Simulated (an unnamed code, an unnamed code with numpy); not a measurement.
# GaN under biaxial strain, [111] free, part 3 of 3

How do the gap, the valleys and the masses of GaN change in a film strained to its substrate, grown along [111]? The cell was relaxed beforehand at this level; its volume lies 0.6 % under that of the starting entry.

unnamed code; DFT r2SCAN, spin-orbit coupling, plane waves, PAW; PAW set soft_1.

So far, gap on the ground-state mesh (eV): step 2 (tighter thresholds) 2.17; step 10 (band edges, strain -1 %) 2.23; step 12 (band edges, strain +1 %) 2.00; step 14 (band edges, strain -1.5 %) 2.26; step 16 (band edges, strain +1.5 %) 1.92.

**17. Cell, strain -2 %**

The cell differs from the one that the last finished run ended in (α 60.9 → 58.7°, β 60.9 → 58.7°, γ 60.9 → 58.7°; other edges change by under 0.2 %).

The input, input.yaml:

```yaml
crystal:
  lattice:
    - [0.0433615769, 2.2472622008, 2.2472622008]
    - [2.2472622008, 0.0433615769, 2.2472622008]
    - [2.2472622008, 2.2472622008, 0.0433615769]
  atoms:
    - { symbol: Ga, position: [0.0, 0.0, 0.0] }
    - { symbol: "N", position: [0.25, 0.25, 0.25] }
kpoints:
  mp_grid: { grid: [8, 8, 8] }
hamiltonian:
  xc: r2scan
  pseudopotentials: { kind: paw_fr, paw: { folder: soft_1 } }
scf:
  occupations: { method: gaussian, width: 0.02 }
output:
  forces: true
  stress: true
  eigenvalues: true
basis:
  ecutwfc: 600.0
magnetization:
  noncollinear: true
  spin_orbit: true
relax:
  adjacent_minimum: "off"
  f_tol: 0.001
  max_steps: 60
```

Launch:

```
$ dft run input.yaml --threads 4 --pin off --max-ram 9216MiB --backend cpu --events-out ev --progress --plain --runs-dir out
```

Numbers of over 12 decimals in the logs are rounded to 6 here.

What it wrote:

```text
[...]
Crystal: 2 atoms, lattice volume = 22.041 Å³
Basis set: ecut = 600 eV, 737 PW (Γ), exchange–correlation on 108×108×108 points (64 copies of the dense FFT grid, shifted against one another)
Bands: 26, of which v1, the nominal top of the filled ones, is band 18 counted from 1 (17 counted from 0)
[...]
k-point 64: bands = [... 14 lower, 9.0255, 9.0255, 9.0487, 9.0487, 15.6889, 15.6889, 19.4797, 19.4797, ... 4 higher]
--- Relaxed structure (5 steps of the walk, 5 accepted, 0 SCFs on fresh bases) ---
  F+E_penalty+E_count = -4173.85685342 eV   max|allowed force component| = 6.404e-5 eV/Å
  atoms:
    - { symbol: Ga, position: [0.00151341, 0.00151341, 0.00151341] }
    - { symbol: N, position: [0.248487, 0.248487, 0.248487] }
[key lines of the parts left out:]
SCF converged after 2 iterations
Magnetization: |M| = 0.0000 μB,  M = (+0.0000, +0.0000, +0.0000) μB
Free energy (F): -4173.856853 eV
Fermi energy:    11.158367 eV
P = ⅓ Tr σ = 6.6100 GPa (66.100 kbar)
```

Run time: 38 s. Hardware: 4 threads of Intel Xeon at 2.70GHz, shared host; peak memory 0.64 GiB; 2.2 min of CPU time.

With a free strain of +0.89 %, built into this cell, the stress on the free axis is gone.

**18. Band edges, strain -2 %**

The input, input.yaml:

```yaml
crystal:
  lattice:
    - [0.0433615769, 2.2472622008, 2.2472622008]
    - [2.2472622008, 0.0433615769, 2.2472622008]
    - [2.2472622008, 2.2472622008, 0.0433615769]
  atoms:
    - { symbol: Ga, position: [0.0015134149, 0.0015134149, 0.0015134149] }
    - { symbol: "N", position: [0.2484865851, 0.2484865851, 0.2484865851] }
kpoints:
  mp_grid: { grid: [8, 8, 8] }
hamiltonian:
  xc: r2scan
  pseudopotentials: { kind: paw_fr, paw: { folder: soft_1 } }
scf:
  occupations: { method: gaussian, width: 0.01 }
  n_extra_bands: 16
output:
  eigenvalues: true
  eigenstates:
    kpoints:
      - [0.0, 0.0, 0.0]
      - [5.521e-05, 0.002861303, 0.002861303]
      - [0.002861303, 5.521e-05, 0.002861303]
      - [0.002861303, 0.002861303, 5.521e-05]
      - [0.002062286, 0.002062286, 0.004046494]
      - [-0.001984208, 0.001984208, 0.0]
      - [0.002062286, 0.004046494, 0.002062286]
      - [-0.001984208, 0.0, 0.001984208]
      [... 98 more points cut here ...]
basis:
  ecutwfc: 600.0
magnetization:
  noncollinear: true
  spin_orbit: true
checkpoint:
  read: start.run
  write: ck
  compress: false
  write_wavefunctions: false
  write_every: 100000
```

What it wrote:

```text
[...]
Crystal: 2 atoms, lattice volume = 22.041 Å³
Basis set: ecut = 600 eV, 737 PW (Γ), exchange–correlation on 108×108×108 points (64 copies of the dense FFT grid, shifted against one another)
Bands: 34, of which v1, the nominal top of the filled ones, is band 18 counted from 1 (17 counted from 0)
Symmetry: 6 space group operations + 6 with time reversal
[...]
k-point 0: bands = [... 14 lower, 10.0116, 10.0116, 10.0180, 10.0180, 12.2988, 12.2988, 20.7502, 20.7502, ... 12 higher]
  k-point 1: bands = [... 14 lower, 9.6473, 9.6497, 9.8325, 9.8374, 13.4159, 13.4193, 20.5699, 20.5771, ... 12 higher]
  k-point 2: bands = [... 14 lower, 9.2539, 9.2584, 9.4322, 9.4392, 14.6703, 14.6732, 19.7163, 19.7164, ... 12 higher]
  k-point 64: bands = [... 14 lower, 9.0255, 9.0255, 9.0487, 9.0487, 15.6889, 15.6889, 19.4797, 19.4797, ... 12 higher]
[key lines of the parts left out:]
SCF converged after 2 iterations
Magnetization: |M| = 0.0000 μB,  M = (+0.0000, +0.0000, +0.0000) μB
Free energy (F): -4173.856853 eV
Fermi energy:    11.158369 eV
```

Elapsed: 17 s, on 4 threads; peak memory 0.62 GiB.

Principal masses from central differences at 0.008 and 0.03 1/Å; none where several bands meet, where no mass tensor could be fitted or where the gap at the point is too small for a parabola; none for the valence maximum, since another band lies close below it and the curvature changes within a few kT or between the two step lengths. Band extrema:

```
      band  point  k1  k2  k3  valleys in the zone  degeneracy  E - E_VBM (eV)  direct gap there (eV)  m1 (m_e)  m2 (m_e)  m3 (m_e)  DOS mass of one valley (m_e)  conductivity mass (m_e)  non-parabolicity (1/eV)
conduction      Γ   0   0   0                    1           2           2.281                  2.281     0.171     0.191     0.191                         0.184                    0.184                        -
   valence      Γ   0   0   0                    1           2               0                  2.281         -         -         -                             -                        -                        -
```

The gap is 2.281 eV, +113 meV against the first member of the series.

**19. Cell, strain +2 %**

The cell differs from the one that the last finished run ended in (α 58.7 → 61.2°, β 58.7 → 61.2°, γ 58.7 → 61.2°; other edges change by under 0.2 %).

input.yaml, the sections that differ from step 18:

```yaml
crystal:
  lattice:
    - [-0.0424454621, 2.2514102893, 2.2514102893]
    - [2.2514102893, -0.0424454621, 2.2514102893]
    - [2.2514102893, 2.2514102893, -0.0424454621]
  atoms:
    - { symbol: Ga, position: [0.0, 0.0, 0.0] }
    - { symbol: "N", position: [0.25, 0.25, 0.25] }
scf:
  occupations: { method: gaussian, width: 0.02 }
output:
  forces: true
  stress: true
  eigenvalues: true
relax:
  adjacent_minimum: "off"
  f_tol: 0.001
  max_steps: 60
# kpoints, hamiltonian, basis, magnetization: as in step 18
# checkpoint: removed
```

What it wrote:

```text
[...]
Crystal: 2 atoms, lattice volume = 23.469 Å³
Basis set: ecut = 600 eV, 779 PW (Γ), exchange–correlation on 108×108×108 points (64 copies of the dense FFT grid, shifted against one another)
Bands: 26, of which v1, the nominal top of the filled ones, is band 18 counted from 1 (17 counted from 0)
[...]
k-point 64: bands = [... 14 lower, 7.8843, 7.8843, 7.9093, 7.9093, 13.7269, 13.7269, 18.3978, 18.3978, ... 4 higher]
--- Relaxed structure (5 steps of the walk, 5 accepted, 0 SCFs on fresh bases) ---
  F+E_penalty+E_count = -4173.85909818 eV   max|allowed force component| = 7.450e-5 eV/Å
  atoms:
    - { symbol: Ga, position: [-0.00126802, -0.00126802, -0.00126802] }
    - { symbol: N, position: [0.251268, 0.251268, 0.251268] }
[key lines of the parts left out:]
SCF converged after 2 iterations
Magnetization: |M| = 0.0000 μB,  M = (+0.0000, +0.0000, +0.0000) μB
Free energy (F): -4173.859098 eV
Fermi energy:    10.010160 eV
P = ⅓ Tr σ = -5.6962 GPa (-56.962 kbar)
```

Run time: 42 s. Hardware: 4 threads; peak memory 0.65 GiB.

With a free strain of -0.83 %, built into this cell, the stress on the free axis is gone.

**20. Band edges, strain +2 %**

The input, input.yaml:

```yaml
crystal:
  lattice:
    - [-0.0424454621, 2.2514102893, 2.2514102893]
    - [2.2514102893, -0.0424454621, 2.2514102893]
    - [2.2514102893, 2.2514102893, -0.0424454621]
  atoms:
    - { symbol: Ga, position: [-0.0012680227, -0.0012680227, -0.0012680227] }
    - { symbol: "N", position: [0.2512680227, 0.2512680227, 0.2512680227] }
kpoints:
  mp_grid: { grid: [8, 8, 8] }
hamiltonian:
  xc: r2scan
  pseudopotentials: { kind: paw_fr, paw: { folder: soft_1 } }
scf:
  occupations: { method: gaussian, width: 0.01 }
  n_extra_bands: 16
output:
  eigenvalues: true
  eigenstates:
    kpoints:
      - [0.0, 0.0, 0.0]
      - [-5.4043e-05, 0.002866585, 0.002866585]
      - [0.002866585, -5.4043e-05, 0.002866585]
      - [0.002866585, 0.002866585, -5.4043e-05]
      - [0.001988767, 0.001988767, 0.004053963]
      - [-0.002065196, 0.002065196, 0.0]
      - [0.001988767, 0.004053963, 0.001988767]
      - [-0.002065196, 0.0, 0.002065196]
      [... 98 more points cut here ...]
basis:
  ecutwfc: 600.0
magnetization:
  noncollinear: true
  spin_orbit: true
checkpoint:
  read: start.run
  write: ck
  compress: false
  write_wavefunctions: false
  write_every: 100000
```

What it wrote:

```text
[...]
Crystal: 2 atoms, lattice volume = 23.469 Å³
Basis set: ecut = 600 eV, 779 PW (Γ), exchange–correlation on 108×108×108 points (64 copies of the dense FFT grid, shifted against one another)
Bands: 34, of which v1, the nominal top of the filled ones, is band 18 counted from 1 (17 counted from 0)
Symmetry: 6 space group operations + 6 with time reversal
[...]
k-point 0: bands = [... 14 lower, 8.9352, 8.9352, 9.0945, 9.0945, 10.9259, 10.9259, 19.5049, 19.5049, ... 12 higher]
  k-point 1: bands = [... 14 lower, 8.7756, 8.7790, 8.9168, 8.9219, 12.1129, 12.1159, 19.0173, 19.0220, ... 12 higher]
  k-point 2: bands = [... 14 lower, 8.4328, 8.4373, 8.5627, 8.5694, 13.3973, 13.3999, 18.2640, 18.2654, ... 12 higher]
  k-point 64: bands = [... 14 lower, 7.8843, 7.8843, 7.9093, 7.9093, 13.7269, 13.7269, 18.3978, 18.3978, ... 12 higher]
[key lines of the parts left out:]
SCF converged after 2 iterations
Magnetization: |M| = 0.0000 μB,  M = (+0.0000, +0.0000, +0.0000) μB
Free energy (F): -4173.859098 eV
Fermi energy:    10.010162 eV
```

Elapsed: 15 s, on 4 threads; peak memory 0.64 GiB.

Principal masses from central differences at 0.008 and 0.03 1/Å; none where several bands meet, where no mass tensor could be fitted or where the gap at the point is too small for a parabola. Band extrema:

```
      band  point  k1  k2  k3  valleys in the zone  degeneracy  E - E_VBM (eV)  direct gap there (eV)  m1 (m_e)  m2 (m_e)  m3 (m_e)  DOS mass of one valley (m_e)  conductivity mass (m_e)  non-parabolicity (1/eV)
conduction      Γ   0   0   0                    1           2           1.831                  1.831     0.152     0.152     0.165                         0.156                    0.156                        -
   valence      Γ   0   0   0                    1           2               0                  1.831     0.142      1.87      1.87                         0.793                     0.37                        -
```

The gap is 1.831 eV, -336 meV against the first member of the series.

**21. The series**

This step: DFT r2SCAN, spin-orbit coupling, plane waves, PAW; PAW set soft_1 (unnamed code with numpy post-processing).

In-plane strain imposed, axis 111 free. Series, by row:

```
imposed strain  strain of the first free axis  strain of the second free axis  pressure (GPa)  volume (Å³/atom)  gap (eV)  VBM  CBM  electron conductivity mass (m_e)  hole conductivity mass (m_e)  next valence level below the top (eV)
         -0.02                        0.00892                               -            6.61             11.02     2.281    Γ    Γ                             0.184                             -                                 0.0064
        -0.015                        0.00663                               -            4.88             11.11      2.26    Γ    Γ                             0.181                             -                                 0.0064
         -0.01                        0.00439                               -            3.19              11.2     2.233    Γ    Γ                             0.178                             -                                 0.0065
        -0.005                        0.00218                               -            1.57             11.29     2.203    Γ    Γ                             0.175                             -                                 0.0063
             0                              0                               -               0             11.37     2.167    Γ    Γ                             0.171                             1                                      -
         0.005                       -0.00211                               -           -1.51             11.46     2.086    Γ    Γ                             0.168                             -                                 0.0419
          0.01                       -0.00423                               -           -2.96             11.55     2.001    Γ    Γ                             0.164                         0.378                                 0.0844
         0.015                       -0.00631                               -           -4.35             11.64     1.916    Γ    Γ                              0.16                         0.373                                 0.1235
          0.02                       -0.00831                               -            -5.7             11.73     1.831    Γ    Γ                             0.156                          0.37                                 0.1592
```

**22. What came out**

```yaml
strain_minus_2: gap 2.281 eV, electron conductivity mass 0.184 mₑ
strain_minus_1p5: gap 2.260 eV, electron conductivity mass 0.181 mₑ
strain_minus_1: gap 2.233 eV, electron conductivity mass 0.178 mₑ
strain_minus_0p5: gap 2.203 eV, electron conductivity mass 0.175 mₑ
strain_plus_0: gap 2.167 eV, electron conductivity mass 0.171 mₑ
strain_plus_0p5: gap 2.086 eV, electron conductivity mass 0.168 mₑ
strain_plus_1: gap 2.001 eV, electron conductivity mass 0.164 mₑ
strain_plus_1p5: gap 1.916 eV, electron conductivity mass 0.16 mₑ
strain_plus_2: gap 1.831 eV, electron conductivity mass 0.156 mₑ
```

In words: Under compression the gap changes by +57 meV for each per cent of compression (line through 5 points, worst residual 5 meV). Under tension the gap changes by -168 meV for each per cent of tension (line through 5 points, worst residual 1 meV). At small strain the free axis responds with -0.43 times the imposed strain. The strain splits the valence top: the next level lies 6 meV below it at -1 % and 84 meV below it at +1 %. The structure type is kept, and no dislocations or phase changes relieve the strain. Valleys keep the names that they have in the unstrained crystal. Masses in the series are curvatures where the edge is a single band and thermal averages where it is degenerate or crowded, so they are not all alike in kind. Semilocal functionals usually give gaps that are too small, and light masses that are too light along with them. The PAW files were made for PBE, whichever functional acts on the valence electrons.

[Launcher and loader lines and one remark on files are left out of these logs.]

[Logs are printed without paths, hosts, clocks, repeated set-up lines and the standing remarks that a program may print on its own settings, such as how far it seeks lower states.]

[Hosts, paths, dates, database ids (printed as entryN), source tags and the programs' standing remarks are cut or masked in the printed files.]
